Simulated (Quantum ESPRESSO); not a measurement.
# Collinear magnetic orders of BaCoS2 with Quantum ESPRESSO

A self-consistent run ends on one state, which hangs on the start. Several orders of BaCoS2 are started in Quantum ESPRESSO and their energies compared.

Main program and level: Quantum ESPRESSO 7.5; LDA with U = 3.5 eV on Co d (ortho-atomic projectors); plane waves with GBRV 1.5 LDA potentials, no spin-orbit coupling.

## (1) Starting point

Symmetry: Cmme, No. 67, orthorhombic system. Conventional cell: a = 6.441 Å, b = 6.493 Å, c = 8.941 Å, α = 90.00°, β = 90.00°, γ = 90.00°. Ba has 9 S at 3.12 to 3.54 Å and 1 Co at 3.53 Å nearest. Nearest to Co lie 5 S at 2.29 to 2.43 Å. S has 1 Co at 2.29 Å and 5 Ba at 3.12 to 3.27 Å nearest. Nearest to S lie 4 Co at 2.43 Å and 4 Ba at 3.54 Å. Farther neighbours and most contacts between anions are not listed.

The cell comes from the Crystallography Open Database.

## (2) Run 1 (ferro ++)

The signs are those of the starting moments on the seeded atoms, the atoms that are given a moment.

pw.in reads:

```
&CONTROL
  calculation = 'scf'
  prefix = 'pwscf'
  outdir = './tmp'
  pseudo_dir = './pseudo'
  disk_io = 'nowf'
/
&SYSTEM
  ibrav = 0
  nat = 8
  ntyp = 3
  ecutwfc = 40
  ecutrho = 280
  nbnd = 54
  occupations = 'smearing'
  smearing = 'fd'
  degauss = 0.00367493
  nspin = 2
  starting_magnetization(1) = 0
  starting_magnetization(2) = 0.1765
  starting_magnetization(3) = 0
/
&ELECTRONS
  conv_thr = 1.6d-08
  electron_maxstep = 150
  mixing_beta = 0.3
/
ATOMIC_SPECIES
Ba    137.3270 ba_lda_v1.uspp.F.UPF
Co     58.9332 co_lda_v1.2.uspp.F.UPF
S      32.0600 s_lda_v1.4.uspp.F.UPF
CELL_PARAMETERS angstrom
   3.2206500000   -3.2463000000    0.0000000000
   3.2206500000    3.2463000000    0.0000000000
   0.0000000000    0.0000000000    8.9406000000
ATOMIC_POSITIONS crystal
Ba      0.7500000000    0.2500000000    0.1981000000
Ba      0.2500000000    0.7500000000    0.8019000000
Co      0.7500000000    0.2500000000    0.5932000000
Co      0.2500000000    0.7500000000    0.4068000000
S       0.7500000000    0.2500000000    0.8496000000
S       0.2500000000    0.7500000000    0.1504000000
S       0.7500000000    0.7500000000    0.5000000000
S       0.2500000000    0.2500000000    0.5000000000
K_POINTS automatic
4 4 2 0 0 0
HUBBARD {ortho-atomic}
U Co-3d 3.5000
```

Launch:

```
$ OMP_NUM_THREADS=1 mpirun -n 4 pw.x -nk 4 -in pw.in > pw.out
```

What it wrote:

```text
Program PWSCF v.7.5 starts

     Message from routine setup:
     using ibrav=0 with symmetry is DISCOURAGED, use correct ibrav instead

     K-points division:     npool     =       4
     Subspace diagonalization in iterative solution of the eigenvalue problem:

     G-vector sticks info
     --------------------
     sticks:   dense  smooth     PW     G-vecs:    dense   smooth      PW
     Sum        1657     949    281                99833    43153    6917

     Using Slab Decomposition

     bravais-lattice index     =            0
     lattice parameter (alat)  =       8.6415  a.u.
     unit-cell volume          =    1261.6109 (a.u.)^3
     number of atoms/cell      =            8
     number of atomic types    =            3
     number of electrons       =        78.00
     number of Kohn-Sham states=           54
     kinetic-energy cutoff     =      40.0000  Ry
     charge density cutoff     =     280.0000  Ry
     scf convergence threshold =      1.6E-08
     mixing beta               =       0.3000
     number of iterations used =            8  plain     mixing
     Exchange-correlation=  SLA  PZ   NOGX NOGC
                           (   1   1   0   0   0   0   0)
     Hubbard projectors: ortho-atomic
     Hubbard parameters of DFT+U (Dudarev formulation) in eV:
     U(Co-3d) =  3.5000

     Internal variables: lda_plus_u =T, lda_plus_u_kind = 0

     Internal variables: orbital_resolved =F, hub_pot_fix =F, apply_U = F

     celldm(1)=   8.641453  celldm(2)=   0.000000  celldm(3)=   0.000000
     celldm(4)=   0.000000  celldm(5)=   0.000000  celldm(6)=   0.000000

     crystal axes: (cart. coord. in units of alat)
               a(1) = (   0.704297  -0.709906   0.000000 )
               a(2) = (   0.704297   0.709906   0.000000 )
               a(3) = (   0.000000   0.000000   1.955144 )

     reciprocal axes: (cart. coord. in units 2 pi/alat)
               b(1) = (  0.709928 -0.704319  0.000000 )
               b(2) = (  0.709928  0.704319 -0.000000 )
               b(3) = ( -0.000000  0.000000  0.511471 )

     PseudoPot. # 1 for Ba read from file:
     ba_lda_v1.uspp.F.UPF
     Pseudo is Ultrasoft + core correction, Zval = 10.0
     Generated by new atomic code, or converted to UPF format
     Using radial grid of  907 points,  7 beta functions with:
                l(1) =   0
                l(2) =   0
                l(3) =   1
                l(4) =   1
                l(5) =   2
                l(6) =   2
                l(7) =   3
     Q(r) pseudized with  6 coefficients,  rinner =    1.700   1.700   1.700
                                                       1.700   1.700   1.700
                                                       1.700

     PseudoPot. # 2 for Co read from file:
     co_lda_v1.2.uspp.F.UPF
     Pseudo is Ultrasoft + core correction, Zval = 17.0
     Generated by new atomic code, or converted to UPF format
     Using radial grid of  863 points,  6 beta functions with:
                l(1) =   0
                l(2) =   0
                l(3) =   1
                l(4) =   1
                l(5) =   2
                l(6) =   2
     Q(r) pseudized with  8 coefficients,  rinner =    1.200   1.200   1.200
                                                       1.200   1.200

     PseudoPot. # 3 for S  read from file:
     s_lda_v1.4.uspp.F.UPF
     Pseudo is Ultrasoft + core correction, Zval =  6.0
     Generated by new atomic code, or converted to UPF format
     Using radial grid of  907 points,  6 beta functions with:
                l(1) =   0
                l(2) =   0
                l(3) =   1
                l(4) =   1
                l(5) =   2
                l(6) =   2
     Q(r) pseudized with  8 coefficients,  rinner =    1.300   1.300   1.300
                                                       1.300   1.300

     atomic species   valence    mass     pseudopotential
     Ba               10.00   137.32700     Ba( 1.00)
     Co               17.00    58.93320     Co( 1.00)
     S                 6.00    32.06000     S ( 1.00)

     Starting magnetic structure
     atomic species   magnetization
     Ba              0.000
     Co              0.176
     S               0.000

      8 Sym. Ops., with inversion, found ( 4 have fractional translation)

   Cartesian axes

     site n.     atom                  positions (alat units)
         1        Ba     tau(   1) = (   0.7042966  -0.3549529   0.3873140  )
         2        Ba     tau(   2) = (   0.7042966   0.3549529   1.5678300  )
         3        Co     tau(   3) = (   0.7042966  -0.3549529   1.1597914  )
         4        Co     tau(   4) = (   0.7042966   0.3549529   0.7953526  )
         5        S      tau(   5) = (   0.7042966  -0.3549529   1.6610903  )
         6        S      tau(   6) = (   0.7042966   0.3549529   0.2940537  )
         7        S      tau(   7) = (   1.0564449   0.0000000   0.9775720  )
         8        S      tau(   8) = (   0.3521483   0.0000000   0.9775720  )

     number of k points=    14  Fermi-Dirac smearing, width (Ry)=  0.0037
                       cart. coord. in units 2pi/alat
        k(    1) = (   0.0000000   0.0000000   0.0000000), wk =   0.0312500
        k(    2) = (   0.0000000   0.0000000  -0.2557356), wk =   0.0312500
        k(    3) = (   0.1774820   0.1760797   0.0000000), wk =   0.1250000
        k(    4) = (   0.1774820   0.1760797  -0.2557356), wk =   0.1250000
        k(    5) = (  -0.3549641  -0.3521594   0.0000000), wk =   0.0625000
        [... 9 further k-points ...]

     Dense  grid:    99833 G-vectors     FFT dimensions: (  48,  48,  90)

     Smooth grid:    43153 G-vectors     FFT dimensions: (  36,  36,  72)

     Check: negative core charge=   -0.000011
     Generating pointlists ...
     new r_m :   0.2811 (alat units)  2.4288 (a.u.) for type    1
     new r_m :   0.2068 (alat units)  1.7869 (a.u.) for type    2
     new r_m :   0.2068 (alat units)  1.7869 (a.u.) for type    3

     Initial potential from superposition of free atoms

     starting charge      75.9744, renormalised to      78.0000

     negative rho (up, down):  1.016E-01 1.016E-01

     STARTING HUBBARD OCCUPATIONS:

     =================== HUBBARD OCCUPATIONS ===================
     ------------------------ ATOM    3 ------------------------
     Tr[ns(  3)] (up, down, total) =   5.00000  2.00000  7.00000
     Atomic magnetic moment for atom   3 =   3.00000
     [... lines left out ...]
     ------------------------ ATOM    4 ------------------------
     Tr[ns(  4)] (up, down, total) =   5.00000  2.00000  7.00000
     Atomic magnetic moment for atom   4 =   3.00000
     [... lines left out ...]
     Number of occupied Hubbard levels =   14.0000

     Atomic wfc used for Hubbard projectors are orthogonalized

     Starting wfcs are   68 randomized atomic wfcs

     Self-consistent Calculation

     iteration #  1     ecut=    40.00 Ry     beta= 0.30
     Davidson diagonalization with overlap
     ethr =  1.00E-02,  avg # of iterations =  3.8

     =================== HUBBARD OCCUPATIONS ===================
     ------------------------ ATOM    3 ------------------------
     Tr[ns(  3)] (up, down, total) =   4.74735  1.31020  6.05754
     Atomic magnetic moment for atom   3 =   3.43715
     [... lines left out ...]
     ------------------------ ATOM    4 ------------------------
     Tr[ns(  4)] (up, down, total) =   4.74735  1.31020  6.05754
     Atomic magnetic moment for atom   4 =   3.43715
     [... lines left out ...]
     Number of occupied Hubbard levels =   12.1151

     negative rho (up, down):  9.767E-02 9.733E-02

     total energy              =    -832.10334109 Ry
     estimated scf accuracy    <       6.32440351 Ry

     total magnetization       =     6.62 Bohr mag/cell
     absolute magnetization    =     7.48 Bohr mag/cell

     iteration #  2     ecut=    40.00 Ry     beta= 0.30
     Davidson diagonalization with overlap
     ethr =  8.11E-03,  avg # of iterations =  2.6

     negative rho (up, down):  9.673E-02 9.648E-02

     total energy              =    -832.68989775 Ry
     estimated scf accuracy    <      12.97416224 Ry

     total magnetization       =     1.54 Bohr mag/cell
     absolute magnetization    =     1.79 Bohr mag/cell

     iteration #  3     ecut=    40.00 Ry     beta= 0.30
     Davidson diagonalization with overlap
     ethr =  8.11E-03,  avg # of iterations =  1.6

     negative rho (up, down):  9.518E-02 9.478E-02

     total energy              =    -833.94052238 Ry
     estimated scf accuracy    <       0.55244824 Ry

     total magnetization       =     5.77 Bohr mag/cell
     absolute magnetization    =     6.06 Bohr mag/cell

     [... further iterations left out ...]

     iteration # 41     ecut=    40.00 Ry     beta= 0.30
     Davidson diagonalization with overlap
     ethr =  1.25E-09,  avg # of iterations =  1.8

     negative rho (up, down):  9.082E-02 9.101E-02

     total energy              =    -834.10263561 Ry
     estimated scf accuracy    <       0.00000015 Ry

     total magnetization       =     5.25 Bohr mag/cell
     absolute magnetization    =     5.31 Bohr mag/cell

     iteration # 42     ecut=    40.00 Ry     beta= 0.30
     Davidson diagonalization with overlap
     ethr =  1.88E-10,  avg # of iterations =  3.1

     negative rho (up, down):  9.082E-02 9.101E-02

     total energy              =    -834.10263581 Ry
     estimated scf accuracy    <       0.00000007 Ry

     total magnetization       =     5.25 Bohr mag/cell
     absolute magnetization    =     5.31 Bohr mag/cell

     iteration # 43     ecut=    40.00 Ry     beta= 0.30
     Davidson diagonalization with overlap
     ethr =  8.58E-11,  avg # of iterations =  2.7

     negative rho (up, down):  9.082E-02 9.101E-02

     total energy              =    -834.10263593 Ry
     estimated scf accuracy    <       0.00000002 Ry

     total magnetization       =     5.25 Bohr mag/cell
     absolute magnetization    =     5.31 Bohr mag/cell

     iteration # 44     ecut=    40.00 Ry     beta= 0.30
     Davidson diagonalization with overlap
     ethr =  2.72E-11,  avg # of iterations =  2.4

     negative rho (up, down):  9.082E-02 9.101E-02

     Magnetic moment per site  (integrated on atomic sphere of radius R)
     atom   1 (R=0.281)  charge=  7.3850  magn=  0.0047
     atom   2 (R=0.281)  charge=  7.3850  magn=  0.0047
     atom   3 (R=0.207)  charge= 15.0183  magn=  2.2184
     atom   4 (R=0.207)  charge= 15.0183  magn=  2.2184
     atom   5 (R=0.207)  charge=  3.7685  magn=  0.0979
     atom   6 (R=0.207)  charge=  3.7685  magn=  0.0979
     atom   7 (R=0.207)  charge=  3.7628  magn=  0.0871
     atom   8 (R=0.207)  charge=  3.7628  magn=  0.0871

     End of self-consistent calculation

     =================== HUBBARD OCCUPATIONS ===================
     ------------------------ ATOM    3 ------------------------
     Tr[ns(  3)] (up, down, total) =   4.89389  2.62261  7.51650
     Atomic magnetic moment for atom   3 =   2.27128
     [... lines left out ...]
     ------------------------ ATOM    4 ------------------------
     Tr[ns(  4)] (up, down, total) =   4.89389  2.62261  7.51650
     Atomic magnetic moment for atom   4 =   2.27128
     [... lines left out ...]
     Number of occupied Hubbard levels =   15.0330

     [... lines left out ...]
     the Fermi energy is     8.3768 ev

!    total energy              =    -834.10263597 Ry
     estimated scf accuracy    <          1.3E-09 Ry
     smearing contrib. (-TS)   =      -0.00280718 Ry
     internal energy E=F+TS    =    -834.09982879 Ry

     The total energy is F=E-TS. E is the sum of the following terms:
     one-electron contribution =    -691.95929887 Ry
     hartree contribution      =     376.97673882 Ry
     xc contribution           =    -153.72878996 Ry
     ewald contribution        =    -365.59050443 Ry
     Hubbard energy            =       0.20202565 Ry

     total magnetization       =     5.25 Bohr mag/cell
     absolute magnetization    =     5.31 Bohr mag/cell

     convergence has been achieved in  44 iterations

=------------------------------------------------------------------------------=
   JOB DONE.
=------------------------------------------------------------------------------=
```

Elapsed: 2.5 min, on 4 MPI ranks of Intel Xeon Platinum 8488C (Sapphire Rapids), shared host; peak memory 1.2 GiB.

Spin moment in the atom's sphere by atom:

```csv
atom,spin moment in the atom's sphere (μB)
Ba1,0.00
Ba2,0.00
Co3,2.22
Co4,2.22
S5,0.10
S6,0.10
S7,0.09
S8,0.09
```

Read from the output:

```
smearing term TS       : 0.03819 eV
magnetization          : 5.251 μB
absolute magnetization : 5.306 μB
final state            : ferromagnetic
```

(Continued in part 2 of 2.)

[Logs and program files are shortened in this print: banners, set-up blocks, solver, clock and traceback lines can be left out without a mark of their own.]

[Logs are printed without paths, hosts, clocks, repeated set-up lines and the standing remarks that a program may print on its own settings, such as how far it seeks lower states.]

[Hosts, paths, dates, database ids (printed as entryN), source tags and the programs' standing remarks are cut or masked in the printed files.]

[Where a cell is said to come from a database of computed structures, the database is the Materials Project.]
